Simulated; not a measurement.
# Cost against accuracy in the optics of Nb3Sn

How far do the settings move the optical read-outs of Nb3Sn?

Calculated with an electronic-structure code; DFT, PBE, plane-wave PAW, default files, scalar-relativistic, independent-particle optical response without local fields.

## Step 1: The starting structure

The structure is cubic, space group Pm-3n (No. 223). Conventional cell: a = 5.282 Å, b = 5.282 Å, c = 5.282 Å, α = 90.00°, β = 90.00°, γ = 90.00°. Nearest to Sn lie 12 Nb at 2.95 Å. Nearest to Nb lie 2 Nb at 2.64 Å and 4 Sn at 2.95 Å. Farther neighbours are not listed.

Coordinates:

```cif
data_structure
_symmetry_space_group_name_H-M 'Pm-3n'
_symmetry_Int_Tables_number 223
_cell_length_a 5.2821
_cell_length_b 5.2821
_cell_length_c 5.2821
_cell_angle_alpha 90.000
_cell_angle_beta 90.000
_cell_angle_gamma 90.000
_cell_volume 147.37
loop_
_atom_site_label
_atom_site_type_symbol
_atom_site_symmetry_multiplicity
_atom_site_Wyckoff_symbol
_atom_site_fract_x
_atom_site_fract_y
_atom_site_fract_z
_atom_site_occupancy
Sn1 Sn 2 a 0.50000 0.50000 0.50000 1
Nb1 Nb 6 c 0.00000 0.50000 0.25000 1
```

## Step 2: Spectrum

With the density converged, the vertical transitions are summed over the zone.

The input, input.yaml:

```yaml
crystal:
  lattice:
    - [5.2821, 0.0, 0.0]
    - [0.0, 5.2821, 0.0]
    - [0.0, 0.0, 5.2821]
  atoms:
    - { symbol: Sn, position: [0.5, 0.5, 0.5] }
    - { symbol: Sn, position: [0.0, 0.0, 0.0] }
    - { symbol: Nb, position: [0.0, 0.5, 0.25] }
    - { symbol: Nb, position: [0.0, 0.5, 0.75] }
    - { symbol: Nb, position: [0.5, 0.25, 0.0] }
    - { symbol: Nb, position: [0.75, 0.0, 0.5] }
    - { symbol: Nb, position: [0.5, 0.75, 0.0] }
    - { symbol: Nb, position: [0.25, 0.0, 0.5] }
kpoints:
  mp_grid: { grid: [4, 4, 4] }
scf:
  occupations: { method: fermi_dirac, width: 0.05 }
hamiltonian:
  xc: pbe
  pseudopotentials: { kind: paw }
output:
  optics:
    e_range: [0, 14]
    de: 0.05
    sigma: 0.15
    drude_damping: 0.05
    nscf_kmesh: { grid: [4, 4, 4] }
    bands: { spectra_wanted_up_to: 14 }
```

Run with:

```bash
dft run input.yaml --threads 4 --pin off --max-ram 8192MiB --backend cpu --events-out ev --progress --plain --runs-dir out
```

Numbers of over 12 decimals in the logs are rounded to 6 here.

The program printed:

```text
[...]
Crystal: 8 atoms, lattice volume = 147.374 Å³
Basis set: ecut = 420 eV, 2897 PW (Γ)
Bands: 64, of which v1, the nominal top of the filled ones, is band 53 counted from 1 (52 counted from 0)
[...]
Space group: Pm-3n (ITA 223), of the structure as read, at distance tolerance 5.3e-5 Å
k-points: 10 of 64
[...]
SCF 1 converged in 9 iterations: F = -39363.553758 eV  dr2 = 5.75e-13
[...]
SCF converged after 9 iterations
Free energy (F): -39363.553758 eV
[...]
Fermi energy:    17.316447 eV
[...]
(head of the table of spectra)
# intraband_term = drude
# n_periodic_directions = 3
# eps1_interband_at_0(xx yy zz xy xz yz) = 474.071471 474.071471 474.071471 -0.000000 0.000000 0.000000
# eps1_interband_at_0_completed(xx yy zz) = 474.198523 474.198523 474.198523
# k_sum = mesh_cells
# eps2_relative_error = 0.0019
# drude_weight_relative_error = 0.0089
# eps1_interband_at_0_relative_error = 0.0074
# f_sum_interband_n_eff(xx yy zz) = 72.632738 72.632738 72.632738
# f_sum_interband_n_eff_momentum_only(xx yy zz) = 59.883384 59.883384 59.883384
# fermi_ev = 17.282720
# fermi_mp_grid = 4 4 4
# fermi_mp_shift = 0 0 0
# occupation_method = fermi_dirac
# smearing_width_ev = 5e-2
# drude_damping_ev = 5e-2
# drude_plasma_energy_squared_ev2(xx yy zz xy xz yz) = 12.338008 12.338008 12.338008 0.000000 0.000000 0.000000
# drude_plasma_energy_ev(xx yy zz) = 3.512550 3.512550 3.512550
# f_sum_intraband_n_eff(xx yy zz) = 1.318713 1.318713 1.318713
# f_sum_n_eff(xx yy zz) = 73.951451 73.951451 73.951451 of n_electrons = 106.000000
```

The job ended after 42 s (4 threads of AMD EPYC 9R14 (Zen 4), shared host; peak memory 1.5 GiB).

This step gave:

| Quantity | Value |
| --- | --- |
| main peak of the optical conductivity above 1 eV, first axis | 2.815 eV |
| Drude plasma energy, first axis | 3.513 eV |
| bands summed | 113 |
| spectra valid up to | 20.38 eV |
| program's estimate of the k-sum error in Im epsilon | 0.19 % |
| electrons in the f-sum | 73.95 |

The Im ε, any direction by photon energy; read off at these points:

| photon energy (eV) | Im ε, any direction |
| --- | --- |
| 0.50 | 86.5 |
| 1.00 | 39.2 |
| 1.25 | 43.2 |
| 1.50 | 33.7 |
| 2.00 | 25.6 |
| 2.50 | 23.2 |
| 3.00 | 21.9 |
| 3.50 | 17.9 |
| 4.00 | 14.6 |
| 4.50 | 10.7 |
| 5.00 | 9.31 |
| 5.50 | 9.40 |
| 6.00 | 9.62 |
| 6.50 | 7.60 |
| 7.00 | 6.68 |
| 7.50 | 6.41 |
| 8.00 | 5.23 |
| 8.50 | 3.52 |
| 9.00 | 3.22 |
| 9.50 | 3.53 |
| 10.00 | 3.09 |
| 10.50 | 2.66 |
| 11.00 | 2.67 |
| 11.50 | 2.14 |
| 12.00 | 1.96 |
| 12.50 | 1.71 |
| 13.00 | 1.54 |
| 13.50 | 1.33 |
| 14.00 | 1.04 |

The Im ε, any direction has a distinct peak at 1.25 eV. 

## Step 3: Functional LDA

The cell stays as it is, so only the potential changes with the functional.

This step: DFT, LDA, plane-wave PAW, default files, scalar-relativistic, independent-particle optical response without local fields.

input.yaml, as its differences from that of step 2:

```diff
@@ -19,3 +19,3 @@
 hamiltonian:
-  xc: pbe
+  xc: lda
   pseudopotentials: { kind: paw }
```

The program printed:

```text
[...]
Crystal: 8 atoms, lattice volume = 147.374 Å³
Basis set: ecut = 420 eV, 2897 PW (Γ)
Bands: 64, of which v1, the nominal top of the filled ones, is band 53 counted from 1 (52 counted from 0)
[...]
k-points: 10 of 64
[...]
SCF 1 converged in 9 iterations: F = -38416.337742 eV  dr2 = 5.63e-13
[...]
SCF converged after 9 iterations
Free energy (F): -38416.337742 eV
[...]
Fermi energy:    17.018994 eV
[...]
(head of the table of spectra)
# intraband_term = drude
# n_periodic_directions = 3
[...]
# eps1_interband_at_0_completed(xx yy zz) = 481.600745 481.600745 481.600745
# k_sum = mesh_cells
# eps2_relative_error = 0.0020
# drude_weight_relative_error = 0.0097
# eps1_interband_at_0_relative_error = 0.0076
# f_sum_interband_n_eff(xx yy zz) = 72.682016 72.682016 72.682016
# f_sum_interband_n_eff_momentum_only(xx yy zz) = 60.029658 60.029658 60.029658
# fermi_ev = 16.986485
# fermi_mp_grid = 4 4 4
# fermi_mp_shift = 0 0 0
# occupation_method = fermi_dirac
# smearing_width_ev = 5e-2
# drude_damping_ev = 5e-2
[...]
# drude_plasma_energy_ev(xx yy zz) = 3.512255 3.512255 3.512255
# f_sum_intraband_n_eff(xx yy zz) = 1.318492 1.318492 1.318492
# f_sum_n_eff(xx yy zz) = 74.000508 74.000508 74.000508 of n_electrons = 106.000000
```

The job ended after 43 s (4 threads; peak memory 1.5 GiB).

This step gave:

```
main peak of the optical conductivity above 1 eV, first axis : 2.775 eV
Drude plasma energy, first axis                              : 3.512 eV
spectra valid up to                                          : 20.36 eV
program's estimate of the k-sum error in Im epsilon          : 0.2 %
electrons in the f-sum                                       : 74.00
```

The runs together. Table of Im ε by photon energy; read off at these points:

| photon energy (eV) | base run | functional LDA |
| --- | --- | --- |
| 0.50 | 86.5 | 87.8 |
| 1.00 | 39.2 | 40.1 |
| 1.25 | 43.2 | 43.9 |
| 1.50 | 33.7 | 33.5 |
| 2.00 | 25.6 | 25.7 |
| 2.50 | 23.2 | 23.3 |
| 3.00 | 21.9 | 21.9 |
| 3.50 | 17.9 | 18.4 |
| 4.00 | 14.6 | 14.6 |
| 4.50 | 10.7 | 10.9 |
| 5.00 | 9.31 | 9.59 |
| 5.50 | 9.40 | 9.52 |
| 6.00 | 9.62 | 9.73 |
| 6.50 | 7.60 | 7.78 |
| 7.00 | 6.68 | 6.70 |
| 7.50 | 6.41 | 6.72 |
| 8.00 | 5.23 | 4.92 |
| 8.50 | 3.52 | 3.39 |
| 9.00 | 3.22 | 3.14 |
| 9.50 | 3.53 | 3.45 |
| 10.00 | 3.09 | 2.87 |
| 10.50 | 2.66 | 2.55 |
| 11.00 | 2.67 | 2.54 |
| 11.50 | 2.14 | 2.09 |
| 12.00 | 1.96 | 1.94 |
| 12.50 | 1.71 | 1.68 |
| 13.00 | 1.54 | 1.53 |
| 13.50 | 1.33 | 1.32 |
| 14.00 | 1.04 | 1.03 |

The conductivity's main peak above 1 eV goes from 2.82 to 2.78 eV and the Drude plasma energy along the first axis stays at 3.51 eV, at about the same cost.

## Step 4: Functional r2SCAN

r2SCAN is a meta-GGA; through the kinetic-energy density it tends to open gaps somewhat over a GGA.

This step: DFT, r2SCAN, plane-wave PAW, default files, scalar-relativistic, independent-particle optical response without local fields.

input.yaml, as its differences from that of step 3:

```diff
@@ -19,3 +19,3 @@
 hamiltonian:
-  xc: lda
+  xc: r2scan
   pseudopotentials: { kind: paw }
```

The program printed:

```text
[...]
Crystal: 8 atoms, lattice volume = 147.374 Å³
Basis set: ecut = 500 eV, 3743 PW (Γ), exchange–correlation on 160×160×160 points (64 copies of the dense FFT grid, shifted against one another)
Bands: 64, of which v1, the nominal top of the filled ones, is band 53 counted from 1 (52 counted from 0)
[...]
k-points: 10 of 64
[...]
SCF 1 converged in 9 iterations: F = -39460.917088 eV  dr2 = 9.46e-12
[...]
SCF converged after 9 iterations
Free energy (F): -39460.917088 eV
[...]
Fermi energy:    17.299749 eV
[...]
(head of the table of spectra)
# intraband_term = drude
# n_periodic_directions = 3
[...]
# eps1_interband_at_0_completed(xx yy zz) = 425.520557 425.520557 425.520557
# k_sum = mesh_cells
# eps2_relative_error = 0.0020
# drude_weight_relative_error = 0.0076
# eps1_interband_at_0_relative_error = 0.0074
# f_sum_interband_n_eff(xx yy zz) = 76.134435 76.134435 76.134435
# f_sum_interband_n_eff_momentum_only(xx yy zz) = 57.238256 57.238256 57.238256
# fermi_ev = 17.251802
# fermi_mp_grid = 4 4 4
# fermi_mp_shift = 0 0 0
# occupation_method = fermi_dirac
# smearing_width_ev = 5e-2
# drude_damping_ev = 5e-2
[...]
# drude_plasma_energy_ev(xx yy zz) = 3.650756 3.650756 3.650756
# f_sum_intraband_n_eff(xx yy zz) = 1.424528 1.424528 1.424528
# f_sum_n_eff(xx yy zz) = 77.558962 77.558962 77.558962 of n_electrons = 106.000000
```

Run time: 55 s. Hardware: 4 threads; peak memory 1.9 GiB; 3.4 min of CPU time.

Numbers from this step:

| Quantity | Value |
| --- | --- |
| main peak of the optical conductivity above 1 eV, first axis | 3.147 eV |
| Drude plasma energy, first axis | 3.651 eV |
| spectra valid up to | 21.48 eV |
| electrons in the f-sum | 77.56 |

The runs together. The Im ε by photon energy; read off at these points:

| photon energy (eV) | base run | functional r2SCAN |
| --- | --- | --- |
| 0.50 | 86.5 | 83.3 |
| 1.00 | 39.2 | 33.7 |
| 1.25 | 43.2 | 37.2 |
| 1.50 | 33.7 | 36.1 |
| 2.00 | 25.6 | 26.2 |
| 2.50 | 23.2 | 21.8 |
| 3.00 | 21.9 | 21.7 |
| 3.50 | 17.9 | 17.1 |
| 4.00 | 14.6 | 15.4 |
| 4.50 | 10.7 | 11.4 |
| 5.00 | 9.31 | 9.02 |
| 5.50 | 9.40 | 8.85 |
| 6.00 | 9.62 | 8.12 |
| 6.50 | 7.60 | 8.86 |
| 7.00 | 6.68 | 7.44 |
| 7.50 | 6.41 | 6.04 |
| 8.00 | 5.23 | 5.94 |
| 8.50 | 3.52 | 5.16 |
| 9.00 | 3.22 | 3.37 |
| 9.50 | 3.53 | 3.35 |
| 10.00 | 3.09 | 3.59 |
| 10.50 | 2.66 | 3.09 |
| 11.00 | 2.67 | 2.87 |
| 11.50 | 2.14 | 2.84 |
| 12.00 | 1.96 | 2.22 |
| 12.50 | 1.71 | 2.05 |
| 13.00 | 1.54 | 1.67 |
| 13.50 | 1.33 | 1.63 |
| 14.00 | 1.04 | 1.29 |

The conductivity's main peak above 1 eV goes from 2.82 to 3.15 eV and the Drude plasma energy along the first axis goes from 3.51 to 3.65 eV, at 1.3 times the base run's time.

## Step 5: Spin-orbit coupling

Spin-orbit coupling splits p, d and f bands, most on heavy atoms, and doubles the states to solve for.

This step: DFT, PBE, plane-wave PAW, default files, with spin-orbit coupling, independent-particle optical response without local fields.

input.yaml, as its differences from that of step 4:

```diff
@@ -19,4 +19,7 @@
 hamiltonian:
-  xc: r2scan
-  pseudopotentials: { kind: paw }
+  xc: pbe
+  pseudopotentials: { kind: paw_fr }
+magnetization:
+  noncollinear: true
+  spin_orbit: true
 output:
```

The program printed:

```text
[...]
Crystal: 8 atoms, lattice volume = 147.374 Å³
Basis set: ecut = 420 eV, 2897 PW (Γ)
Bands: 128, of which v1, the nominal top of the filled ones, is band 106 counted from 1 (105 counted from 0)
[...]
k-points: 10 of 64
[...]
SCF 1 converged in 10 iterations: F = -39373.865468 eV  dr2 = 3.69e-12
[...]
SCF converged after 10 iterations
Magnetization: |M| = 0.0000 μB,  M = (+0.0000, +0.0000, +0.0000) μB
[...]
Free energy (F): -39373.865468 eV
[...]
Fermi energy:    17.314552 eV
[...]
(head of the table of spectra)
# intraband_term = drude
# n_periodic_directions = 3
[...]
# eps1_interband_at_0_completed(xx yy zz) = 517.489850 517.489850 517.489850
# k_sum = mesh_cells
# eps2_relative_error = 0.0019
# drude_weight_relative_error = 0.0081
# eps1_interband_at_0_relative_error = 0.0045
# f_sum_interband_n_eff(xx yy zz) = 72.722902 72.722902 72.722902
# f_sum_interband_n_eff_momentum_only(xx yy zz) = 59.963284 59.963284 59.963284
# fermi_ev = 17.281064
# fermi_mp_grid = 4 4 4
# fermi_mp_shift = 0 0 0
# occupation_method = fermi_dirac
# smearing_width_ev = 5e-2
# drude_damping_ev = 5e-2
[...]
# drude_plasma_energy_ev(xx yy zz) = 3.399365 3.399365 3.399365
# f_sum_intraband_n_eff(xx yy zz) = 1.235096 1.235096 1.235096
# f_sum_n_eff(xx yy zz) = 73.957998 73.957998 73.957998 of n_electrons = 106.000000
```

Elapsed: 9 min, on 4 threads; peak memory 3.6 GiB; 29 min of CPU time.

Read-outs, printed or worked out from the files:

```
main peak of the optical conductivity above 1 eV, first axis : 2.819 eV
Drude plasma energy, first axis                              : 3.399 eV
bands summed                                                 : 226
spectra valid up to                                          : 20.36 eV
program's estimate of the k-sum error in Im epsilon          : 0.19 %
electrons in the f-sum                                       : 73.96
```

The runs together. Im ε against photon energy; read off at these points:

| photon energy (eV) | base run | spin-orbit coupling |
| --- | --- | --- |
| 0.50 | 86.5 | 86.0 |
| 1.00 | 39.2 | 39.3 |
| 1.25 | 43.2 | 43.1 |
| 1.50 | 33.7 | 33.6 |
| 2.00 | 25.6 | 25.5 |
| 2.50 | 23.2 | 23.1 |
| 3.00 | 21.9 | 21.8 |
| 3.50 | 17.9 | 17.9 |
| 4.00 | 14.6 | 14.6 |
| 4.50 | 10.7 | 10.7 |
| 5.00 | 9.31 | 9.28 |
| 5.50 | 9.40 | 9.45 |
| 6.00 | 9.62 | 9.57 |
| 6.50 | 7.60 | 7.64 |
| 7.00 | 6.68 | 6.34 |
| 7.50 | 6.41 | 6.38 |
| 8.00 | 5.23 | 5.32 |
| 8.50 | 3.52 | 3.51 |
| 9.00 | 3.22 | 3.25 |
| 9.50 | 3.53 | 3.51 |
| 10.00 | 3.09 | 3.10 |
| 10.50 | 2.66 | 2.67 |
| 11.00 | 2.67 | 2.67 |
| 11.50 | 2.14 | 2.16 |
| 12.00 | 1.96 | 1.98 |
| 12.50 | 1.71 | 1.72 |
| 13.00 | 1.54 | 1.55 |
| 13.50 | 1.33 | 1.33 |
| 14.00 | 1.04 | 1.06 |

The conductivity's main peak above 1 eV stays at 2.82 eV and the Drude plasma energy along the first axis goes from 3.51 to 3.40 eV, at 13 times the base run's time.

## Step 6: The ladder

Times are for 4 threads of AMD EPYC 9R14 (Zen 4), shared host. The series side by side:

| no. | run | Drude plasma energy, first axis (eV) | main peak of the optical conductivity above 1 eV, first axis (eV) | time | memory (GiB) |
| --- | --- | --- | --- | --- | --- |
| 1 | spectrum | 3.513 | 2.815 | 42 s | 1.5 |
| 2 | functional LDA | 3.512 | 2.775 | 43 s | 1.5 |
| 3 | functional r2SCAN | 3.651 | 3.147 | 55 s | 1.9 |
| 4 | spin-orbit coupling | 3.399 | 2.819 | 9 min | 3.6 |

## Step 7: Outcome

| Item | Value |
| --- | --- |
| main peak of the optical conductivity above 1 eV, first axis | 2.82 eV |
| Drude plasma energy, first axis | 3.51 eV |

In words: The Drude plasma energy along the first axis moves most in “functional r2SCAN” (+4 %) and “spin-orbit coupling” (-3 %). It changes by under 1 % in “functional LDA”. Along x the bare Drude plasma energy is 3.5 eV; Re ε first rises through zero at 0.93 eV, far lower, because interband transitions screen the carriers. Im ε is 39 there, so the loss peak at that energy is weak. Across the runs of step 6 the Drude plasma energy, first axis runs from 3.40 eV (spin-orbit coupling) to 3.65 eV (functional r2SCAN), while the wall time spans a factor of 13. In the base run ε includes the program's bounded estimate of what the bands above those summed add. The carriers' damping of 0.05 eV is typed, not computed; at 0.8 eV the carriers give 3 % of Im ε along the first axis; the rest comes from the sum over bands, which at low energy also holds close bands and the noise of the mesh. Spin-orbit coupling is left out of the base run although heavy atoms are present. The Fermi-Dirac width of 0.05 eV acts as an electron temperature of 580 K in the carriers' term.

[Logs are printed without paths, hosts, clocks, repeated set-up lines and the standing remarks that a program may print on its own settings, such as how far it seeks lower states.]

[Hosts, paths, dates, database ids (printed as entryN), source tags and the programs' standing remarks are cut or masked in the printed files.]
